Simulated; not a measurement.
**Tuning the hybrid under G0W0: GaN (P6_3mc)**

How do the start's gap and the G0W0 gap of GaN (P6_3mc) follow the exact-exchange fraction?

Main program and level: unnamed code; G0W0 on a series of starts, plane waves, PAW.

This is a report of a sequence of runs, with most program output left out.

The database entry behind the starting cell has ideal inner coordinates that were not refined, so it need not match the best structure at ambient conditions.

## Step 1: Starting point

The structure is hexagonal, space group P6_3mc (No. 186). The conventional cell has a = 3.190 Å, b = 3.190 Å, c = 5.189 Å, α = 90.00°, β = 90.00°, γ = 120.00°. Ga has 4 N at 1.95 Å nearest. Nearest to N lie 4 Ga at 1.95 Å. Farther neighbours and most contacts between anions are not listed.

The cell and positions come from the Crystallography Open Database and are kept as given unless a step says otherwise.

## Step 2: Start PBE

G0W0 replaces the xc potential by the self-energy, built once from these orbitals. Only a window of levels is corrected, while the sums run over the empty bands that the input names. This step takes PAW set soft_1 files.

This step: G0W0 on PBE, plane waves, PAW; PAW set soft_1.

Input file input.yaml:

```yaml
crystal:
  lattice:
    - [3.19, 0.0, 0.0]
    - [-1.595, 2.7626210381, 0.0]
    - [0.0, 0.0, 5.189]
  atoms:
    - { symbol: Ga, position: [0.6666666667, 0.3333333333, 0.0] }
    - { symbol: Ga, position: [0.3333333333, 0.6666666667, 0.5] }
    - { symbol: "N", position: [0.6666666667, 0.3333333333, 0.375] }
    - { symbol: "N", position: [0.3333333333, 0.6666666667, 0.875] }
kpoints:
  mp_grid: { grid: [9, 9, 4] }
hamiltonian:
  xc: pbe
  pseudopotentials: { kind: paw, paw: { folder: soft_1 } }
scf:
  occupations: { method: fixed }
gw:
  n_empty_bands: 190
  ecut_chi: 150.0
  qp_bands: [v2, c2]
  qp_kpoints: band_edges
  screening: { model: contour_deformation }
```

Launch:

```sh
> dft run input.yaml --threads 4 --pin off --max-ram 138240MiB --backend cuda --events-out ev --progress --plain --runs-dir out --devices 1 --max-vram 26GiB
```

Elapsed: 28 s, on 1 × NVIDIA H100 80GB HBM3 (shared by 3 runs) with 4 threads of AMD EPYC 7R13 (Zen 3), shared host; peak memory 1.4 GiB.

This step gave:

```
bands summed                                 : 208
RPA ε∞ on this mesh (eigenvalues)            : 5.614, 5.614, 5.813
plane waves in the screening matrix          : 197
q-points in the mesh                         : 324
G0W0 gap on the mesh                         : 3.041 eV
k of the valence top                         : 0, 0, 0
k of the conduction bottom                   : 0, 0, 0
starting gap on the mesh                     : 1.891 eV
Z at the valence top                         : 0.7723
Z at the conduction bottom                   : 0.8078
least direct G0W0 gap on the computed points : 3.041 eV
```

The gap on the mesh goes from 1.89 eV to 3.04 eV, a correction of +1.15 eV. Between the two edge states, bare exchange in place of the xc potential would open the gap by 7.69 eV, and correlation takes back 6.54 eV.

## Step 3: Start PBE with 5 % screened exact exchange

The share of exact exchange in the start is moved, to follow start and result together. These starts are built on PBE, whatever the semilocal base run was.

This step: G0W0 on PBE, screened, (fraction 0.05, omega 0.2078 1/A), plane waves, PAW; PAW set soft_1.

input.yaml, as its differences from that of step 2:

```diff
@@ -13,3 +13,6 @@
 hamiltonian:
-  xc: pbe
+  xc:
+    exchange: pbe
+    correlation: pbe
+    exx: { coeff: 0.05, omega: 0.2078 }
   pseudopotentials: { kind: paw, paw: { folder: soft_1 } }
```

It took 63 s on 1 × NVIDIA H100 80GB HBM3 (shared by 3 runs) with 4 threads; peak memory 2 GiB; 1.7 min of CPU time.

This step gave:

```
bands summed                                 : 208
RPA ε∞ on this mesh (eigenvalues)            : 5.302, 5.302, 5.482
plane waves in the screening matrix          : 197
q-points in the mesh                         : 324
G0W0 gap on the mesh                         : 3.162 eV
k of the valence top                         : 0, 0, 0
k of the conduction bottom                   : 0, 0, 0
starting gap on the mesh                     : 2.131 eV
Z at the valence top                         : 0.7790
Z at the conduction bottom                   : 0.8138
least direct G0W0 gap on the computed points : 3.162 eV
```

Against the run with 9×9×4 mesh, 190 empty bands, screening to 150 eV, PAW set soft_1 files on PBE, the gap moves by +0.12 eV, while the start moved by +0.24 eV.

## Step 4: Start PBE with 10 % screened exact exchange

This step: G0W0 on PBE, screened, (fraction 0.1, omega 0.2078 1/A), plane waves, PAW; PAW set soft_1.

input.yaml, as its differences from that of step 3:

```diff
@@ -16,3 +16,3 @@
     correlation: pbe
-    exx: { coeff: 0.05, omega: 0.2078 }
+    exx: { coeff: 0.1, omega: 0.2078 }
   pseudopotentials: { kind: paw, paw: { folder: soft_1 } }
```

Elapsed: 75 s, on 1 × NVIDIA H100 80GB HBM3 (shared by 3 runs) with 4 threads; peak memory 2 GiB; 1.9 min of CPU time.

This step gave:

* bands summed: 208
* RPA ε∞ on this mesh (eigenvalues): 5.034, 5.034, 5.197
* plane waves in the screening matrix: 197
* G0W0 gap on the mesh: 3.281 eV
* k of the valence top: 0, 0, 0
* k of the conduction bottom: 0, 0, 0
* starting gap on the mesh: 2.376 eV
* least direct G0W0 gap on the computed points: 3.281 eV

Against the run with 9×9×4 mesh, 190 empty bands, screening to 150 eV, PAW set soft_1 files on PBE with 5 % screened exact exchange, the gap moves by +0.12 eV, while the start moved by +0.25 eV.

## Step 5: Start PBE with 30 % screened exact exchange

This step: G0W0 on PBE, screened, (fraction 0.3, omega 0.2078 1/A), plane waves, PAW; PAW set soft_1.

input.yaml, as its differences from that of step 4:

```diff
@@ -16,3 +16,3 @@
     correlation: pbe
-    exx: { coeff: 0.1, omega: 0.2078 }
+    exx: { coeff: 0.3, omega: 0.2078 }
   pseudopotentials: { kind: paw, paw: { folder: soft_1 } }
```

Wall time 78 s (1 × NVIDIA H100 80GB HBM3 (shared by 3 runs) with 4 threads); peak memory 2.1 GiB.

This step gave:

| Property | Result |
| --- | --- |
| bands summed | 208 |
| RPA ε∞ on this mesh (eigenvalues) | 4.236, 4.236, 4.351 |
| plane waves in the screening matrix | 197 |
| G0W0 gap on the mesh | 3.744 eV |
| k of the valence top | 0, 0, 0 |
| k of the conduction bottom | 0, 0, 0 |
| starting gap on the mesh | 3.413 eV |
| least direct G0W0 gap on the computed points | 3.744 eV |

Against the run with 9×9×4 mesh, 190 empty bands, screening to 150 eV, PAW set soft_1 files on PBE with 10 % screened exact exchange, the gap moves by +0.46 eV, while the start moved by +1.04 eV.

## Step 6: Start PBE with 40 % screened exact exchange

This step: G0W0 on PBE, screened, (fraction 0.4, omega 0.2078 1/A), plane waves, PAW; PAW set soft_1.

input.yaml, as its differences from that of step 5:

```diff
@@ -16,3 +16,3 @@
     correlation: pbe
-    exx: { coeff: 0.3, omega: 0.2078 }
+    exx: { coeff: 0.4, omega: 0.2078 }
   pseudopotentials: { kind: paw, paw: { folder: soft_1 } }
```

Elapsed: 52 s, on 1 × NVIDIA H100 80GB HBM3 (shared by 3 runs) with 4 threads; peak memory 2.1 GiB; 89 s of CPU time.

Numbers from this step:

```
bands summed                                 : 208
RPA ε∞ on this mesh (eigenvalues)            : 3.942, 3.942, 4.041
plane waves in the screening matrix          : 197
G0W0 gap on the mesh                         : 3.967 eV
k of the valence top                         : 0, 0, 0
k of the conduction bottom                   : 0, 0, 0
starting gap on the mesh                     : 3.960 eV
least direct G0W0 gap on the computed points : 3.967 eV
```

Against the run with 9×9×4 mesh, 190 empty bands, screening to 150 eV, PAW set soft_1 files on PBE with 30 % screened exact exchange, the gap moves by +0.22 eV, while the start moved by +0.55 eV.

## Step 7: Start PBE with 60 % screened exact exchange

This step: G0W0 on PBE, screened, (fraction 0.6, omega 0.2078 1/A), plane waves, PAW; PAW set soft_1.

input.yaml, as its differences from that of step 6:

```diff
@@ -16,3 +16,3 @@
     correlation: pbe
-    exx: { coeff: 0.4, omega: 0.2078 }
+    exx: { coeff: 0.6, omega: 0.2078 }
   pseudopotentials: { kind: paw, paw: { folder: soft_1 } }
```

It took 53 s on 1 × NVIDIA H100 80GB HBM3 (shared by 3 runs) with 4 threads; peak memory 2.1 GiB; 97 s of CPU time.

This step gave:

```
bands summed                                 : 208
RPA ε∞ on this mesh (eigenvalues)            : 3.480, 3.480, 3.556
plane waves in the screening matrix          : 197
G0W0 gap on the mesh                         : 4.398 eV
k of the valence top                         : 0, 0, 0
k of the conduction bottom                   : 0, 0, 0
starting gap on the mesh                     : 5.102 eV
least direct G0W0 gap on the computed points : 4.398 eV
```

Against the run with 9×9×4 mesh, 190 empty bands, screening to 150 eV, PAW set soft_1 files on PBE with 40 % screened exact exchange, the gap moves by +0.43 eV, while the start moved by +1.14 eV.

## Step 8: The series

All with 9×9×4 mesh, 190 empty bands, screening to 150 eV, PAW set soft_1 files. The hybrids mix exact exchange into PBE, at short range alone; the row at zero is PBE. Times are wall times on 1 × NVIDIA H100 80GB HBM3 (shared by 3 runs) with 4 threads of AMD EPYC 7R13 (Zen 3), shared host, good to a factor of about two.

| exact-exchange fraction | starting gap (eV) | G0W0 gap (eV) | shift (eV) | mean RPA ε∞ | time |
| --- | --- | --- | --- | --- | --- |
| 0 | 1.89 | 3.04 | +1.15 | 5.68 | 28 s |
| 0.05 | 2.13 | 3.16 | +1.03 | 5.36 | 63 s |
| 0.1 | 2.38 | 3.28 | +0.90 | 5.09 | 75 s |
| 0.3 | 3.41 | 3.74 | +0.33 | 4.27 | 78 s |
| 0.4 | 3.96 | 3.97 | +0.01 | 3.97 | 52 s |
| 0.6 | 5.10 | 4.40 | −0.70 | 3.51 | 53 s |

The parts of the quasiparticle energy at the two band edges (eV; QP = start + Σx + Σc − Vxc):

| run | edge | start | Σx | Σc | Vxc | Z | QP |
| --- | --- | --- | --- | --- | --- | --- | --- |
| PBE | valence top | 9.68 | -23.79 | 2.93 | -20.23 | 0.77 | 9.05 |
| PBE | conduction bottom | 11.57 | -11.64 | -3.62 | -15.77 | 0.81 | 12.09 |
| PBE with 60 % screened exact exchange | valence top | 7.59 | -23.32 | 2.40 | -21.67 | 0.83 | 8.33 |
| PBE with 60 % screened exact exchange | conduction bottom | 12.69 | -10.16 | -3.56 | -13.76 | 0.86 | 12.73 |

For a hybrid start, Vxc holds its share of exact exchange.

## Step 9: Results

| Property | Result |
| --- | --- |
| PBE | start 1.89 eV, G0W0 3.04 eV |
| PBE with 5 % screened exact exchange | start 2.13 eV, G0W0 3.16 eV |
| PBE with 10 % screened exact exchange | start 2.38 eV, G0W0 3.28 eV |
| PBE with 30 % screened exact exchange | start 3.41 eV, G0W0 3.74 eV |
| PBE with 40 % screened exact exchange | start 3.96 eV, G0W0 3.97 eV |
| PBE with 60 % screened exact exchange | start 5.10 eV, G0W0 4.40 eV |
| known limits | not at the basis limit; no spin-orbit coupling |

In words: From 0 to 0.6 the starting gap changes by +3.21 eV and the G0W0 gap by +1.36 eV, while the mean ε∞ goes from 5.68 to 3.51. The correction changes sign near 0.40, where start and G0W0 agree at about 3.97 eV. Bands and cutoff are finite, so the gap is not at the basis limit. The miss can reach some tenths of an eV and take either sign; the mesh is an error of its own. The many-body steps are scalar-relativistic: spin-orbit coupling is not in them.

[Paths, hosts, dates, memory and timing lines, banners, echoed tables and standing remarks are left out of the program output.]

[Logs are printed without paths, hosts, clocks, repeated set-up lines and the standing remarks that a program may print on its own settings, such as how far it seeks lower states.]

[Runs of the session that timed out or met a known fault of the program may be left out.]

[Cells called generated may have been cut or substituted from an entry of the Crystallography Open Database or the Materials Project.]

[Hosts, paths, dates, database ids (printed as entryN), source tags and the programs' standing remarks are cut or masked in the printed files.]
